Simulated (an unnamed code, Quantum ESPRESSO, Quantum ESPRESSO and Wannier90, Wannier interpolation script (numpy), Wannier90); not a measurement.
**YRh: spin Hall conductivity from Wannier functions**

Wanted: a Wannier model of YRh with spin–orbit coupling and its spin Hall conductivity.

Program: Quantum ESPRESSO and Wannier90. Level of theory: PBE, plane waves, spinors with spin–orbit coupling; Wannier interpolation. Results are calculated unless marked as measured.

Most raw output is cut from this account.

## 1. Starting point

Symmetry: Pm-3m, No. 221, cubic system. Conventional cell: a = 3.407 Å, b = 3.407 Å, c = 3.407 Å, α = 90.00°, β = 90.00°, γ = 90.00°. Nearest to Y lie 8 Rh at 2.95 Å. Nearest to Rh lie 8 Y at 2.95 Å. Farther neighbours are not listed.

Coordinates:

```cif
data_structure
_symmetry_space_group_name_H-M 'P 1'
_symmetry_Int_Tables_number 1
_cell_length_a 3.4070
_cell_length_b 3.4070
_cell_length_c 3.4070
_cell_angle_alpha 90.000
_cell_angle_beta 90.000
_cell_angle_gamma 90.000
_cell_volume 39.55
loop_
_atom_site_label
_atom_site_type_symbol
_atom_site_fract_x
_atom_site_fract_y
_atom_site_fract_z
_atom_site_occupancy
Y1 Y 0.50000 0.50000 0.50000 1
Rh2 Rh 0.00000 0.00000 0.00000 1
```

The cell is taken from the Crystallography Open Database. 

## 2. The state with spin–orbit coupling

A spin Hall current needs spin–orbit coupling here, so the states are spinors from the start. The run fixes the density and the energy scale for the windows of the Wannier step.

Contents of scf.in:

```
&control
  calculation = 'scf', prefix = 'w', outdir = './tmp', pseudo_dir = './pseudo'
/
&system
  ibrav = 0, nat = 2, ntyp = 2
  ecutwfc = 75
  occupations = 'smearing', smearing = 'fd', degauss = 0.003675
  nbnd = 55
  noncolin = .true., lspinorb = .true.
/
&electrons
  conv_thr = 1e-09, mixing_beta = 0.4, mixing_mode = 'plain', electron_maxstep = 100
/
CELL_PARAMETERS angstrom
 3.40700000 0.00000000 0.00000000
 0.00000000 3.40700000 0.00000000
 0.00000000 0.00000000 3.40700000
ATOMIC_SPECIES
 Y 1.0 Y.upf
 Rh 1.0 Rh.upf
ATOMIC_POSITIONS crystal
 Y 0.50000000 0.50000000 0.50000000
 Rh 0.00000000 0.00000000 0.00000000
K_POINTS automatic
 6 6 6 0 0 0
```

On the command line:

```bash
> OMP_NUM_THREADS=1 mpirun -n 2 pw.x -nk 2 -in scf.in > scf.out
```

The job ended after 57 s (2 MPI ranks of Arm Neoverse V1, shared host).

Numbers from this step:

* Fermi energy: 15.96 eV

The run, held to time reversal, converged; its Fermi energy lies at 15.96 eV on this program's zero.

## 3. Reference path

A path that lies mostly off the mesh serves as the test of the interpolation.

Contents of bands.in:

```
&control
  calculation = 'bands', prefix = 'w', outdir = './tmp', pseudo_dir = './pseudo', verbosity = 'low'
/
&system
  ibrav = 0, nat = 2, ntyp = 2
  ecutwfc = 75
  occupations = 'smearing', smearing = 'fd', degauss = 0.003675
  nbnd = 55
  noncolin = .true., lspinorb = .true.
/
&electrons
  conv_thr = 1e-09, mixing_beta = 0.4, mixing_mode = 'plain', electron_maxstep = 100, diago_full_acc = .true.
/
CELL_PARAMETERS angstrom
 3.40700000 0.00000000 0.00000000
 0.00000000 3.40700000 0.00000000
 0.00000000 0.00000000 3.40700000
ATOMIC_SPECIES
 Y 1.0 Y.upf
 Rh 1.0 Rh.upf
ATOMIC_POSITIONS crystal
 Y 0.50000000 0.50000000 0.50000000
 Rh 0.00000000 0.00000000 0.00000000
K_POINTS crystal_b
6
 0.00000000 0.00000000 0.00000000 10
 0.00000000 0.50000000 0.00000000 10
 0.50000000 0.50000000 0.00000000 10
 0.00000000 0.00000000 0.00000000 10
 0.50000000 0.50000000 0.50000000 10
 0.00000000 0.50000000 0.00000000 10
```

On the command line:

```bash
> OMP_NUM_THREADS=1 mpirun -n 2 pw.x -nk 2 -in bands.in > bands.out
```

Wall time 86 s (2 MPI ranks).

## 4. Non-self-consistent run

This interface needs every point of a uniform mesh, without symmetry, and many empty states for the outer window.

Contents of nscf.in:

```
&control
  calculation = 'nscf', prefix = 'w', outdir = './tmp', pseudo_dir = './pseudo', verbosity = 'low'
/
&system
  ibrav = 0, nat = 2, ntyp = 2
  ecutwfc = 75
  occupations = 'smearing', smearing = 'fd', degauss = 0.003675
  nbnd = 90
  noncolin = .true., lspinorb = .true.
  nosym = .true., noinv = .true.
/
&electrons
  conv_thr = 1e-09, mixing_beta = 0.4, mixing_mode = 'plain', electron_maxstep = 100, diago_full_acc = .true.
/
CELL_PARAMETERS angstrom
 3.40700000 0.00000000 0.00000000
 0.00000000 3.40700000 0.00000000
 0.00000000 0.00000000 3.40700000
ATOMIC_SPECIES
 Y 1.0 Y.upf
 Rh 1.0 Rh.upf
ATOMIC_POSITIONS crystal
 Y 0.50000000 0.50000000 0.50000000
 Rh 0.00000000 0.00000000 0.00000000
K_POINTS crystal
64
 0.0000000000 0.0000000000 0.0000000000 0.01562500
 0.0000000000 0.0000000000 0.2500000000 0.01562500
 0.0000000000 0.0000000000 0.5000000000 0.01562500
 ... (the rest of the uniform mesh)
```

On the command line:

```bash
> OMP_NUM_THREADS=1 mpirun -n 2 pw.x -nk 2 -in nscf.in > nscf.out
```

Run time: 3.7 min. Hardware: 2 MPI ranks.

## 5. Overlaps, projections and spin matrices

Overlaps between neighbouring points give spreads and the position operator; the spin matrices serve the spin current.

Contents of pw2wan.in:

```
&inputpp
  outdir = './tmp', prefix = 'w', seedname = 'w'
  write_mmn = .true., write_amn = .true., write_spn = .true., spn_formatted = .true.
/
```

On the command line:

```bash
> OMP_NUM_THREADS=1 mpirun -n 2 pw2wannier90.x -in pw2wan.in > pw2wannier90.out
```

Wall time 51 s (2 MPI ranks); 1.7 min of CPU time.

## 6. Wannier90

The subspace is chosen for smoothness across the zone with the frozen states kept; with no localisation steps the functions are the projections of the trial orbitals on that subspace.

Contents of w.win:

```
num_wann = 36
num_bands = 74
exclude_bands = 1-16
dis_win_max = 52.11
dis_froz_max = 18.96
dis_num_iter = 40
dis_conv_tol = 1e-7
dis_mix_ratio = 0.8
num_iter = 0
conv_tol = 1e-6
conv_window = 4
num_print_cycles = 50
guiding_centres = true
spinors = true
spn_formatted = true
write_u_matrices = true
begin projections
f=0.500000,0.500000,0.500000:s;p;d
f=0.000000,0.000000,0.000000:s;p;d
end projections
begin unit_cell_cart
ang
 3.40700000 0.00000000 0.00000000
 0.00000000 3.40700000 0.00000000
 0.00000000 0.00000000 3.40700000
end unit_cell_cart
begin atoms_frac
Y 0.50000000 0.50000000 0.50000000
Rh 0.00000000 0.00000000 0.00000000
end atoms_frac
mp_grid = 4 4 4
begin kpoints
 0.0000000000 0.0000000000 0.0000000000
 0.0000000000 0.0000000000 0.2500000000
 0.0000000000 0.0000000000 0.5000000000
 ... (the rest of the uniform mesh)
end kpoints
```

On the command line:

```bash
> OMP_NUM_THREADS=1 mpirun -n 2 wannier90.x w > wannier90.out
```

Wannier90's subspace iteration was stopped at its cap, which is common practice; the check of the interpolation is the first test of the model.

Numbers from this step:

```
gauge-invariant spread : 35.37 Å²
diagonal spread        : 4.48e-4 Å²
off-diagonal spread    : 24.15 Å²
total spread           : 59.52 Å²
```

## 7. Check of the interpolation

Before any sum the model is held against the path.

Contents of w.win:

```
(the same file with)
geninterp = true
```

On the command line:

```bash
> OMP_NUM_THREADS=1 postw90.x w > geninterp.out
```

Wannier model against the run's bands. Electronic bands along the path, in eV, zero at the Fermi level; # counts the bands kept:

```tsv
point	#9	#10	#11	#12	#13	#14	#15	#16
Γ	-1.78	-1.78	-1.55	-1.55	2.20	2.20	2.20	2.20
halfway	-1.76	-1.76	-1.49	-1.49	1.35	1.35	2.12	2.12
X	-1.77	-1.77	-1.33	-1.33	0.37	0.37	0.42	0.42
halfway	-2.00	-2.00	-0.32	-0.32	0.04	0.04	1.78	1.78
M	-0.70	-0.70	0.22	0.22	1.75	1.75	1.76	1.76
halfway	-1.87	-1.87	-1.60	-1.60	1.65	1.65	2.12	2.12
Γ	-1.78	-1.78	-1.55	-1.55	2.20	2.20	2.20	2.20
halfway	-2.30	-2.30	-2.20	-2.20	2.01	2.01	2.08	2.08
R	-0.98	-0.98	-0.98	-0.98	-0.64	-0.64	-0.64	-0.64
halfway	-1.99	-1.99	-0.34	-0.34	-0.03	-0.03	1.52	1.52
X	-1.77	-1.77	-1.33	-1.33	0.37	0.37	0.42	0.42
```

The same for DFT:

```tsv
point	#9	#10	#11	#12	#13	#14	#15	#16
Γ	-1.78	-1.78	-1.55	-1.55	2.20	2.20	2.20	2.20
X	-1.77	-1.77	-1.33	-1.33	0.37	0.37	0.42	0.42
M	-0.70	-0.70	0.22	0.22	1.75	1.75	1.76	1.76
Γ	-1.78	-1.78	-1.55	-1.55	2.20	2.20	2.20	2.20
R	-0.98	-0.98	-0.98	-0.98	-0.64	-0.64	-0.64	-0.64
X	-1.77	-1.77	-1.33	-1.33	0.37	0.37	0.42	0.42
```

Read from the output:

```yaml
miss_along_the_path_near_the_fermi_energy_r_m_s: 0.024 eV
miss_along_the_path_near_the_fermi_energy_largest: 0.1198 eV
```

## 8. Berry-phase sums

The spin Berry curvature peaks sharply where spin–orbit coupling splits states near the Fermi energy, so the sum is repeated on finer meshes, and a temperature smooths the occupation step.

A script takes Wannier90's subspace and gauge as they are, with no iterations of its own, and reads the exact spin matrices. Pairs of states closer than 0.02 eV are damped in the spin and orbital sums (the key broadening serves the optics alone). Meshes are rounded to multiples of the Wannier mesh, and the results are averaged over the point group, which imposes its zeros and equalities. The key l_leaves_out drops the listed p shells from the orbital operator. 

Contents of berry.in:

```
seed = w
model = wannier90
reduce_mesh = true
fermi_energy = 15.96378
temperature = 300
threads = 2
electrons = 12
meshes = 24 24 24  48 48 48  72 72 72
outer_window = 9.85 52.11
frozen_window = 9.85 18.96
l_leaves_out = 2 5  # p shells of the metals
broadening = 0.2
```

On the command line:

```bash
> python berry.py berry.in
```

Run time: 52 s. Hardware: 2 threads; peak memory 0.34 GiB.

Counting electrons on the dense mesh moves the Fermi energy by -41 meV from the typed one; the mesh and smearing of the self-consistent run and the miss of the model all enter. All sums of the script use the moved value.

The model follows the run's bands within 1.5 eV of the Fermi energy to 24 meV r.m.s. and 120 meV at worst, inside the 50 and 400 meV that were set as limits.

On the meshes from coarse to fine the spin Hall component z:xy at 300 K reads 1128, 1439 and 1167 (hbar/e) S/cm. The last step changes it by about 23 %, so the sum is not converged.

T = 300 K, mesh [72, 72, 72]. Table of spin Hall conductivity, z:xy = x:yz = y:zx by shift of the Fermi energy, zero at the neutral filling:

```tsv
shift of the Fermi energy (eV)	spin Hall conductivity, z:xy = x:yz = y:zx ((hbar/e) S/cm)
-1.50	519
-1.40	256
-1.30	130
-1.20	84.8
-1.10	57.5
-1.00	38
-0.90	78
-0.80	112
-0.65	167
-0.55	172
-0.45	158
-0.35	185
-0.25	272
-0.15	502
-0.05	938
0.00	1167
0.05	1167
0.15	580
0.25	332
0.35	234
0.45	200
0.55	186
0.65	183
0.80	193
0.90	202
1.00	204
1.10	195
1.20	178
1.30	155
1.40	133
1.50	107
```

Lorentzian half width 0.2 eV; sound only where both levels lie in the frozen window. Interband conductivity, Re xx = Re yy = Re zz against photon energy:

```tsv
photon energy (eV)	interband conductivity, Re xx = Re yy = Re zz (S/cm)
0.0000	5184
0.2500	5334
0.5000	5007
0.7500	4502
1.0000	4097
1.2500	3572
1.5000	3217
1.7500	2951
2.0000	2874
2.2500	3053
2.5000	3391
2.7500	3821
3.0000	4541
3.2500	5095
3.5000	5447
3.7500	5808
4.0000	6166
4.2500	6289
4.5000	5887
4.7500	5374
5.0000	4969
5.2500	5042
5.5000	5577
5.7500	6172
6.0000	6342
```

## 9. Spin Hall conductivity by postw90

postw90 gives one component by its own formula, as a check of size and sign.

Contents of w.win:

```
(the same file with)
berry = true
berry_task = shc
shc_method = qiao
berry_kmesh = 12 12 12
shc_alpha = 1
shc_beta = 2
shc_gamma = 3
kubo_adpt_smr = false
kubo_smr_fixed_en_width = 0.02
fermi_energy_min = 14.9638
fermi_energy_max = 16.9638
fermi_energy_step = 0.1
```

On the command line:

```bash
> OMP_NUM_THREADS=1 mpirun -n 2 postw90.x w > shc.out
```

T = 0 K, mesh [12, 12, 12]. The spin Hall conductivity, z:xy by shift of the Fermi energy, zero at the Fermi energy typed for the model:

```tsv
shift of the Fermi energy (eV)	spin Hall conductivity, z:xy ((hbar/e) S/cm)
-1.000	143
-0.900	77
-0.800	386
-0.700	385
-0.600	548
-0.500	212
-0.400	257
-0.300	545
-0.200	404
-0.100	4974
0.000	1180
0.100	1671
0.200	1531
0.300	207
0.400	215
0.500	171
0.600	145
0.700	483
0.800	144
0.900	141
1.000	108
```

The scan is centred on the Fermi energy typed for the model. At zero temperature and on this coarse mesh it is a rough check: at zero shift it gives 1180, and the dense sum at 300 K gave 1167 for this component, at a Fermi energy moved by -41 meV.

## 10. Results

| Property | Result |
| --- | --- |
| spin Hall conductivity z:xy (spin:current,field) at 300 K | 1167 (hbar/e) S/cm |
| Wannier functions | 36, miss along the path 24 meV r.m.s. near the Fermi energy |

What this shows: The spin Hall conductivity z:xy is 1167 (hbar/e) S/cm (in doubt, see below). Within ±1.0 eV this spin Hall component is largest in size, about 1167, with the Fermi energy shifted by 0.00 eV; away from zero shift the mesh wasn't checked. In doubt: the spin Hall value (not converged in the mesh). Only the intrinsic part is computed; wherever there are carriers, scattering adds side-jump and skew parts of either sign.

[Logs and program files are shortened in this print: banners, set-up blocks, solver, clock and traceback lines can be left out without a mark of their own.]

[Logs are printed without paths, hosts, clocks, repeated set-up lines and the standing remarks that a program may print on its own settings, such as how far it seeks lower states.]

[Hosts, paths, dates, database ids (printed as entryN), source tags and the programs' standing remarks are cut or masked in the printed files.]

[Where a cell is said to come from a database of computed structures, the database is the Materials Project.]

[Lattice constants of own cells that a recipe calls measured were typed without a cited source.]

[This study's Quantum ESPRESSO runs used version 7.5.]
